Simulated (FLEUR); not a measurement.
# Magnetic state of CaRhO3 from several starts, part 2 of 2

Aim: find out whether CaRhO3 carries moments, and which collinear order costs least.

FLEUR MaX-R8.1; PBE with U = 2 eV on Rh d; all-electron FLAPW, Dirac cores, scalar-relativistic bands.

So far. Step 2 (Start 1: ferro ++): After 30 cycles the largest moment stands at 0.572 μB.

## Step 3: Order 2, typed as antiferro +-

Another pattern of signs weighs the neighbour shells otherwise.

The input, inp.xml:

```
<?xml version="1.0" encoding="UTF-8" standalone="no"?>
<fleurInput fleurInputVersion="0.39">
   <comment>
      CaRhO3
   </comment>
   <calculationSetup>
      <cutoffs Kmax="4.4" Gmax="13.2" GmaxXC="13.2" numbands="0"/>
      <scfLoop itmax="120" minDistance="0.0001" maxIterBroyd="15" imix="Anderson" alpha="0.05" precondParam="0.0" spinf="2.0" sdNocoIR="T"/>
      <coreElectrons ctail="T" frcor="F" kcrel="0" coretail_lmax="0"/>
      <xcFunctional name="pbe" relativisticCorrections="F"/>
      <magnetism jspins="2"/>
      <soc l_soc="F" theta="0.0" phi="0.0" spav="F"/>
      <expertModes spex="0" secvar="F"/>
      <geometryOptimization l_f="F" forcealpha="1.0" forcemix="BFGS" epsdisp="0.00001" epsforce="0.00001"/>
      <ldaU l_linMix="F" mixParam="0.05" spinf="1.0"/>
   </calculationSetup>
   <cell>
      <bzIntegration valenceElectrons="86.0" mode="hist" fermiSmearingEnergy="0.00183747">
         <kPointListSelection listName="default-1"/>
         <xi:include xmlns:xi="http://www.w3.org/2001/XInclude" href="kpts.xml"> </xi:include>
      </bzIntegration>
      <xi:include xmlns:xi="http://www.w3.org/2001/XInclude" href="sym.xml"> </xi:include>
      <bulkLattice scale="1.0">
         <bravaisMatrix>
            <row-1>    2.9414927139863130    -9.2614739162142943     0.0000000000000000</row-1>
            <row-2>    2.9414927139863130     9.2614739162142943     0.0000000000000000</row-2>
            <row-3>    0.0000000000000000     0.0000000000000000    13.7904390620822781</row-3>
         </bravaisMatrix>
      </bulkLattice>
   </cell>
   <atomSpecies>
      <species name="Calcium (Ca)" element="Ca" atomicNumber="20">
         <mtSphere radius="2.8" gridPoints="925" logIncrement="0.013"/>
         <atomicCutoffs lmax="10" lnonsphr="8"/>
         <electronConfig flipSpins="F">
            <coreConfig>(1s1/2) (2s1/2) (2p1/2) (2p3/2)</coreConfig>
            <valenceConfig>(3s1/2) (3p1/2) (3p3/2) (4s1/2)</valenceConfig>
         </electronConfig>
         <energyParameters s="4" p="4" d="3" f="4"/>
         <lo type="SCLO" l="0" n="3" eDeriv="0"/>
         <lo type="SCLO" l="1" n="3" eDeriv="0"/>
      </species>
      <species name="Rhodium (R1.002" element="Rh" atomicNumber="45">
         <mtSphere radius="2.32" gridPoints="767" logIncrement="0.017"/>
         <atomicCutoffs lmax="8" lnonsphr="6"/>
         <electronConfig flipSpins="F">
            <coreConfig>(1s1/2) (2s1/2) (2p1/2) (2p3/2) (3s1/2) (3p1/2) (3p3/2) (4s1/2) (3d3/2) (3d5/2)</coreConfig>
            <valenceConfig>(4p1/2) (4p3/2) (5s1/2) (4d3/2) (4d5/2)</valenceConfig>
            <stateOccupation state="(5s1/2)" spinUp="0.5" spinDown="0.5"/>
            <stateOccupation state="(4d3/2)" spinUp="1.6" spinDown="1.6"/>
            <stateOccupation state="(4d5/2)" spinUp="2.901" spinDown="1.899"/>
         </electronConfig>
         <energyParameters s="5" p="5" d="4" f="4"/>
         <ldaU l="2" U="2.0" J="0.0" l_amf="F"/>
         <lo type="SCLO" l="1" n="4" eDeriv="0"/>
      </species>
      <species name="Rhodium (R-1.002" element="Rh" atomicNumber="45">
         <mtSphere radius="2.32" gridPoints="767" logIncrement="0.017"/>
         <atomicCutoffs lmax="8" lnonsphr="6"/>
         <electronConfig flipSpins="F">
            <coreConfig>(1s1/2) (2s1/2) (2p1/2) (2p3/2) (3s1/2) (3p1/2) (3p3/2) (4s1/2) (3d3/2) (3d5/2)</coreConfig>
            <valenceConfig>(4p1/2) (4p3/2) (5s1/2) (4d3/2) (4d5/2)</valenceConfig>
            <stateOccupation state="(5s1/2)" spinUp="0.5" spinDown="0.5"/>
            <stateOccupation state="(4d3/2)" spinUp="1.6" spinDown="1.6"/>
            <stateOccupation state="(4d5/2)" spinUp="1.899" spinDown="2.901"/>
         </electronConfig>
         <energyParameters s="5" p="5" d="4" f="4"/>
         <ldaU l="2" U="2.0" J="0.0" l_amf="F"/>
         <lo type="SCLO" l="1" n="4" eDeriv="0"/>
      </species>
      <species name="Oxygen (O)" element="O" atomicNumber="8">
         <mtSphere radius="1.31" gridPoints="433" logIncrement="0.024"/>
         <atomicCutoffs lmax="6" lnonsphr="4"/>
         <electronConfig flipSpins="F">
            <coreConfig>(1s1/2)</coreConfig>
            <valenceConfig>(2s1/2) (2p1/2) (2p3/2)</valenceConfig>
            <stateOccupation state="(2p1/2)" spinUp="0.666667" spinDown="0.666667"/>
            <stateOccupation state="(2p3/2)" spinUp="1.333333" spinDown="1.333333"/>
         </electronConfig>
         <energyParameters s="2" p="2" d="3" f="4"/>
      </species>
   </atomSpecies>
   <atomGroups>
      <atomGroup species="Calcium (Ca)">
         <relPos label="                   1">-.2501629700 .2501629700 1.000/4.000</relPos>
         <relPos label="                   2">.2501629700 -.2501629700 -1.000/4.000</relPos>
         <force calculate="T" relaxXYZ="TTT"/>
      </atomGroup>
      <atomGroup species="Rhodium (R1.002">
         <relPos label="                   3">.0000000000 .0000000000 1.000/2.000</relPos>
         <force calculate="T" relaxXYZ="TTT"/>
      </atomGroup>
      <atomGroup species="Rhodium (R-1.002">
         <relPos label="                   4">.0000000000 .0000000000 .0000000000</relPos>
         <force calculate="T" relaxXYZ="TTT"/>
      </atomGroup>
      <atomGroup species="Oxygen (O)">
         <relPos label="                   5">.0755089500 -.0755089500 1.000/4.000</relPos>
         <relPos label="                   6">-.0755089500 .0755089500 -1.000/4.000</relPos>
         <force calculate="T" relaxXYZ="TTT"/>
      </atomGroup>
      <atomGroup species="Oxygen (O)">
         <relPos label="                   7">.3734113300 -.3734113300 .4478044100</relPos>
         <relPos label="                   8">-.3734113300 .3734113300 -.4478044100</relPos>
         <force calculate="T" relaxXYZ="TTT"/>
      </atomGroup>
      <atomGroup species="Oxygen (O)">
         <relPos label="                   9">.3734113300 -.3734113300 .0521955900</relPos>
         <relPos label="                  10">-.3734113300 .3734113300 -.0521955900</relPos>
         <force calculate="T" relaxXYZ="TTT"/>
      </atomGroup>
   </atomGroups>
   <output dos="F" band="F" slice="F">
      <bandDOS minEnergy="-.5*Htr" maxEnergy="0.5*Htr" sigma="0.015" storeEVData="T"/>
      <plotting iplot="0" polar="F">
         <plot TwoD="T" vec1="  1.0  0.0  0.0" vec2="  0.0  1.0  0.0" vec3="  0.0  0.0  1.0" zero="  0.0  0.0  0.0" file="plot"/>
      </plotting>
      <moessbauerParams electricFieldGradient="F" isomerShift="F" coreHyperfine="F" valenceHyperfine="F"/>
   </output>
</fleurInput>
```

The input, crystal.txt:

```
CaRhO3
&input film=F cartesian=F /
1.55657091030  -4.90096093590  0.00000000000
1.55657091030  4.90096093590  0.00000000000
0.00000000000  0.00000000000  7.29758608010
1.8897261246
1.0 1.0 1.0

10
20 0.74983703000  0.25016297000  0.25000000000
20 0.25016297000  0.74983703000  0.75000000000
45 0.00000000000  0.00000000000  0.50000000000 : 1.002
45 0.00000000000  0.00000000000  0.00000000000 : -1.002
8 0.07550895000  0.92449105000  0.25000000000
8 0.92449105000  0.07550895000  0.75000000000
8 0.37341133000  0.62658867000  0.44780441000
8 0.62658867000  0.37341133000  0.55219559000
8 0.37341133000  0.62658867000  0.05219559000
8 0.62658867000  0.37341133000  0.94780441000

&kpt div1=8 div2=8 div3=4 gamma=T /
```

Run with:

```
OMP_NUM_THREADS=1 inpgen -f crystal.txt > inpgen.log  # inp.xml is then edited as shown
OMP_NUM_THREADS=1 mpirun -n 4 fleur_MPI > fleur.log
```

Output:

```text
[banner, memory and clock lines left out]
Welcome to FLEUR        (www.flapw.de)
      MaX-Release 8.1          (www.max-centre.eu)

 ========== k-point set info ==========
 Selected k-point list: default-1
 k-point list type: mesh
 0 x 0 x 0
 Number of k points: 80

 ------------Calculation Setup---------------------------
 Number of PE/node        :            4
 Number of OMP-threads    :            1
 k-points in parallel     :            4
 pe's per k-point         :            1
 No of k-point loops      :           20
 Eigenvalue solver        :       lapack
 Number of basis functions:         1154
 Approximate size of matrices (H+S) per k-point:         0.020 GB
 no density matrix found ... skipping LDA+U
 Reset of history
 Iteration:     1   Distance:      36.11088979 me/bohr^3
 Iteration:     2   Distance:      30.96969177 me/bohr^3
 Iteration:     3   Distance:      25.78189535 me/bohr^3
 Iteration:     4   Distance:      14.88499769 me/bohr^3
 Iteration:     5   Distance:      19.78388621 me/bohr^3
 Iteration:     6   Distance:       4.99271723 me/bohr^3
 Iteration:     7   Distance:       3.03296675 me/bohr^3
 Iteration:     8   Distance:       2.60875642 me/bohr^3
 Iteration:     9   Distance:       1.86732691 me/bohr^3
 Iteration:    10   Distance:       1.14500918 me/bohr^3
 Iteration:    11   Distance:       0.35064593 me/bohr^3
 Iteration:    12   Distance:       0.43347043 me/bohr^3
 Iteration:    13   Distance:       0.17684770 me/bohr^3
 Iteration:    14   Distance:       0.18800449 me/bohr^3
 Iteration:    15   Distance:       0.10378278 me/bohr^3
 Iteration:    16   Distance:       0.10174833 me/bohr^3
 Iteration:    17   Distance:       0.07807202 me/bohr^3
 Iteration:    18   Distance:       0.05457032 me/bohr^3
 Iteration:    19   Distance:       0.05331507 me/bohr^3
 Iteration:    20   Distance:       0.03580202 me/bohr^3
 Iteration:    21   Distance:       0.02967069 me/bohr^3
 Iteration:    22   Distance:       0.02051918 me/bohr^3
 Iteration:    23   Distance:       0.01157654 me/bohr^3
 Iteration:    24   Distance:       0.00618301 me/bohr^3
 Iteration:    25   Distance:       0.00415851 me/bohr^3
 Iteration:    26   Distance:       0.00096693 me/bohr^3
 Iteration:    27   Distance:       0.00046338 me/bohr^3
 Iteration:    28   Distance:       0.00023729 me/bohr^3
 Iteration:    29   Distance:       0.00007958 me/bohr^3

 ********************************************************************
 Run finished successfully
 Stop message:
   all done
 ********************************************************************

--- out.xml (last complete iteration) ---
<iteration numberForCurrentRun="   29" overallNumber="   29">
         [... left out ...]
         <bandgap value="0.0000008523" units="eV"/>
         <sumValenceSingleParticleEnergies value="-7.5040136425" units="Htr"/>
         <FermiEnergy value="0.4805116377" units="Htr"/>
         <valenceDensity>
            <mtCharges spin="1">
               <mtCharge atomType="1" total="4.4851345" s="1.0729999" p="3.0786785" d="0.2521203" f="0.0538169"/>
               <mtCharge atomType="2" total="6.9026659" s="0.1425757" p="3.1599620" d="3.5134178" f="0.0663986"/>
               <mtCharge atomType="3" total="6.3569395" s="0.1408408" p="3.1585172" d="2.9703446" f="0.0666135"/>
               <mtCharge atomType="4" total="2.0705079" s="0.6499549" p="1.4170194" d="0.0030633" f="0.0003950"/>
               <mtCharge atomType="5" total="2.0886211" s="0.6506998" p="1.4351384" d="0.0024143" f="0.0003134"/>
               <mtCharge atomType="6" total="2.0320296" s="0.6494778" p="1.3798733" d="0.0023288" f="0.0002992"/>
            </mtCharges>
            <mtCharges spin="2">
               <mtCharge atomType="1" total="4.4851346" s="1.0729999" p="3.0786785" d="0.2521203" f="0.0538169"/>
               <mtCharge atomType="2" total="6.3569398" s="0.1408408" p="3.1585172" d="2.9703449" f="0.0666135"/>
               <mtCharge atomType="3" total="6.9026660" s="0.1425757" p="3.1599620" d="3.5134179" f="0.0663986"/>
               <mtCharge atomType="4" total="2.0705078" s="0.6499549" p="1.4170194" d="0.0030633" f="0.0003950"/>
               <mtCharge atomType="5" total="2.0320299" s="0.6494778" p="1.3798736" d="0.0023288" f="0.0002992"/>
               <mtCharge atomType="6" total="2.0886209" s="0.6506998" p="1.4351383" d="0.0024143" f="0.0003134"/>
            </mtCharges>
            <spinDependentCharge spin="1" total="42.9999995" interstitial="8.3878081" mtSpheres="34.6121915"/>
            <spinDependentCharge spin="2" total="43.0000005" interstitial="8.3878083" mtSpheres="34.6121922"/>
            <totalCharge value="86.0000000000"/>
         </valenceDensity>
         [... left out ...]
         <magneticMomentsInMTSpheres units="muBohr">
            <globalMagMoment atomType="1" vec="0.00000   0.00000   0.00000"/>
            <localMagMoment atomType="1" vec="0.00000   0.00000   0.00000"/>
            <globalMagMoment atomType="2" vec="0.00000   0.00000   0.54575"/>
            <localMagMoment atomType="2" vec="0.00000   0.00000   0.54575"/>
            <globalMagMoment atomType="3" vec="0.00000   0.00000  -0.54575"/>
            <localMagMoment atomType="3" vec="0.00000   0.00000  -0.54575"/>
            <globalMagMoment atomType="4" vec="0.00000   0.00000   0.00000"/>
            <localMagMoment atomType="4" vec="0.00000   0.00000   0.00000"/>
            <globalMagMoment atomType="5" vec="0.00000   0.00000   0.05659"/>
            <localMagMoment atomType="5" vec="0.00000   0.00000   0.05659"/>
            <globalMagMoment atomType="6" vec="0.00000   0.00000  -0.05659"/>
            <localMagMoment atomType="6" vec="0.00000   0.00000  -0.05659"/>
         </magneticMomentsInMTSpheres>
         [... left out ...]
         <totalEnergy value="   -11382.8136634521" units="Htr">
            <sumOfEigenvalues value="    -6692.1569440358">
               <coreElectrons value="-6684.6529303933"/>
               <valenceElectrons value="-7.5040136425"/>
            </sumOfEigenvalues>
            <densityCoulombPotentialIntegral value="-17968.1192290653"/>
            <densityEffectivePotentialIntegral value="-18490.2012138813"/>
            <chargeDenXCDenIntegral value="-401.5486343125"/>
            <FockExchangeEnergyValence value="0.0000000000"/>
            <FockExchangeEnergyCore value="0.0000000000"/>
         [... left out ...]
            <dftUCorrection value="-0.3449619015"/>
            <tkbTimesEntropy value="0.0009739880"/>
            <freeEnergy value="-11382.8146374401"/>
            <extrapolationTo0K value="-11382.8141504461"/>
         </totalEnergy>
         [... left out ...]
         <ldaUDensityMatrixConvergence>
            <distance spin="1" distance="0.000010"/>
            <distance spin="2" distance="0.000010"/>
         </ldaUDensityMatrixConvergence>
         <densityConvergence units="me/bohr^3">
            <chargeDensity spin="1" distance="0.0000450127"/>
            <chargeDensity spin="2" distance="0.0000476145"/>
            <overallChargeDensity distance="0.0000795813"/>
            <spinDensity distance="0.0000474698"/>
         </densityConvergence>
      </iteration>
```

The job ended after 9.2 min (4 MPI ranks of Intel Xeon 6975P-C (Granite Rapids), shared host; peak memory 0.94 GiB).

Spin moment in the muffin-tin sphere by atom:

| atom | spin moment in the muffin-tin sphere (μB) |
| --- | --- |
| Ca1 | 0.000 |
| Ca2 | 0.000 |
| Rh3 | 0.546 |
| Rh4 | -0.546 |
| O5 | 0.000 |
| O6 | 0.000 |
| O7 | 0.057 |
| O8 | 0.057 |
| O9 | -0.057 |
| O10 | -0.057 |

This step gave:

- free energy: -309742.1657 eV
- program's band gap on this mesh (in a metal only a level spacing): 8.52e-7 eV
- magnetization: 0 μB
- final state: antiferromagnetic

It lies 31.0 meV a seeded atom over the first start, and its largest moment is 0.546 μB against 0.572 μB.

## Step 4: Start 3: no spin polarisation

A spinless run shows what the cell costs with no moments; under a U that can hold a penalty on part-filled orbitals beside the lost exchange.

inp.xml, as its differences from that of step 3:

```diff
@@ -10,3 +10,3 @@
       <xcFunctional name="pbe" relativisticCorrections="F"/>
-      <magnetism jspins="2"/>
+      <magnetism jspins="1"/>
       <soc l_soc="F" theta="0.0" phi="0.0" spav="F"/>
@@ -42,3 +42,3 @@
       </species>
-      <species name="Rhodium (R1.002" element="Rh" atomicNumber="45">
+      <species name="Rhodium (Rh)" element="Rh" atomicNumber="45">
          <mtSphere radius="2.32" gridPoints="767" logIncrement="0.017"/>
@@ -48,19 +48,5 @@
             <valenceConfig>(4p1/2) (4p3/2) (5s1/2) (4d3/2) (4d5/2)</valenceConfig>
-            <stateOccupation state="(5s1/2)" spinUp="0.5" spinDown="0.5"/>
-            <stateOccupation state="(4d3/2)" spinUp="1.6" spinDown="1.6"/>
-            <stateOccupation state="(4d5/2)" spinUp="2.901" spinDown="1.899"/>
-         </electronConfig>
-         <energyParameters s="5" p="5" d="4" f="4"/>
-         <ldaU l="2" U="2.0" J="0.0" l_amf="F"/>
-         <lo type="SCLO" l="1" n="4" eDeriv="0"/>
-      </species>
-      <species name="Rhodium (R-1.002" element="Rh" atomicNumber="45">
-         <mtSphere radius="2.32" gridPoints="767" logIncrement="0.017"/>
-         <atomicCutoffs lmax="8" lnonsphr="6"/>
-         <electronConfig flipSpins="F">
-            <coreConfig>(1s1/2) (2s1/2) (2p1/2) (2p3/2) (3s1/2) (3p1/2) (3p3/2) (4s1/2) (3d3/2) (3d5/2)</coreConfig>
-            <valenceConfig>(4p1/2) (4p3/2) (5s1/2) (4d3/2) (4d5/2)</valenceConfig>
-            <stateOccupation state="(5s1/2)" spinUp="0.5" spinDown="0.5"/>
-            <stateOccupation state="(4d3/2)" spinUp="1.6" spinDown="1.6"/>
-            <stateOccupation state="(4d5/2)" spinUp="1.899" spinDown="2.901"/>
+            <stateOccupation state="(5s1/2)" spinUp="0.500000" spinDown="0.500000"/>
+            <stateOccupation state="(4d3/2)" spinUp="1.600000" spinDown="1.600000"/>
+            <stateOccupation state="(4d5/2)" spinUp="2.400000" spinDown="2.400000"/>
          </electronConfig>
@@ -88,7 +74,4 @@
       </atomGroup>
-      <atomGroup species="Rhodium (R1.002">
+      <atomGroup species="Rhodium (Rh)">
          <relPos label="                   3">.0000000000 .0000000000 1.000/2.000</relPos>
-         <force calculate="T" relaxXYZ="TTT"/>
-      </atomGroup>
-      <atomGroup species="Rhodium (R-1.002">
          <relPos label="                   4">.0000000000 .0000000000 .0000000000</relPos>
@@ -104,5 +87,2 @@
          <relPos label="                   8">-.3734113300 .3734113300 -.4478044100</relPos>
-         <force calculate="T" relaxXYZ="TTT"/>
-      </atomGroup>
-      <atomGroup species="Oxygen (O)">
          <relPos label="                   9">.3734113300 -.3734113300 .0521955900</relPos>
```

crystal.txt, as its differences from that of step 3:

```diff
@@ -11,4 +11,4 @@
 20 0.25016297000  0.74983703000  0.75000000000
-45 0.00000000000  0.00000000000  0.50000000000 : 1.002
-45 0.00000000000  0.00000000000  0.00000000000 : -1.002
+45 0.00000000000  0.00000000000  0.50000000000
+45 0.00000000000  0.00000000000  0.00000000000
 8 0.07550895000  0.92449105000  0.25000000000
```

Output:

```text
[banner, memory and clock lines left out]
Welcome to FLEUR        (www.flapw.de)
      MaX-Release 8.1          (www.max-centre.eu)

 ========== k-point set info ==========
 Selected k-point list: default-1
 k-point list type: mesh
 0 x 0 x 0
 Number of k points: 64

 [... set-up left out ...]
 no density matrix found ... skipping LDA+U
 Reset of history
 Iteration:     1   Distance:      36.26210612 me/bohr^3
 Iteration:     2   Distance:      30.93590784 me/bohr^3
 Iteration:     3   Distance:      25.76019770 me/bohr^3
 Iteration:     4   Distance:      14.16806576 me/bohr^3
[...]
<sumOfEigenvalues value="    -6692.1718016713">
               <coreElectrons value="-6684.5947235779"/>
               <valenceElectrons value="-7.5770780934"/>
            </sumOfEigenvalues>
         [... left out ...]
            <freeEnergy value="-11382.8097259766"/>
            <extrapolationTo0K value="-11382.8082894130"/>
         </totalEnergy>
         [... left out ...]
         <ldaUDensityMatrixConvergence>
            <distance spin="1" distance="0.000014"/>
         </ldaUDensityMatrixConvergence>
         <densityConvergence units="me/bohr^3">
            <chargeDensity spin="1" distance="0.0000894493"/>
         </densityConvergence>
      </iteration>
```

It took 2.8 min on 4 MPI ranks; peak memory 0.54 GiB.

Read from the output:

| Property | Result |
| --- | --- |
| free energy | -309742.0320 eV |
| program's band gap on this mesh (in a metal only a level spacing) | 1.86e-5 eV |
| final state | non-magnetic (no spin polarisation) |

It lies 97.8 meV a seeded atom over the first start.

## Step 5: Ranking

Free energies are divided by the number of seeded atoms.

Orders:

| start | final state | typed order kept | energy over the lowest (meV a seeded atom) | largest sphere moment (μB) | net moment (μB a primitive cell) | mesh matched | CPU time (s) |
| --- | --- | --- | --- | --- | --- | --- | --- |
| ferro ++ | ferromagnetic | yes | 0 | 0.5718 | 2 | yes | 1701 |
| antiferro +- | antiferromagnetic | yes | 31.01 | 0.5457 | 0 | yes | 2211 |
| no spin polarisation | non-magnetic | - | 97.83 | 0 | 0 | yes | 682.8 |

## Step 6: Outcome

```
lowest state found                                                       : ferromagnetic (typed ferro ++)
largest site spin moment                                                 : 0.572 μB
next finished state                                                      : antiferromagnetic, 31.0 meV a seeded atom higher
spinless run over the lowest (under a U no clean measure of the moments) : 97.8 meV a seeded atom
```

In words: The lowest state found is ferromagnetic, reached from the start ferro ++, with moments up to 0.572 μB. The next finished state costs 31 meV a seeded atom. Under a U a spinless run can be left with part-filled orbitals, which the U penalises, or fall into a low-spin state, so its energy is no clean measure of what the moments gain. Only 3 starts were tried; other patterns of signs, canted and longer-period orders were not.

[Logs and program files are shortened in this print: banners, set-up blocks, solver, clock and traceback lines can be left out without a mark of their own.]

[Logs are printed without paths, hosts, clocks, repeated set-up lines and the standing remarks that a program may print on its own settings, such as how far it seeks lower states.]

[Hosts, paths, dates, database ids (printed as entryN), source tags and the programs' standing remarks are cut or masked in the printed files.]

[Where a cell is said to come from a database of computed structures, the database is the Materials Project.]
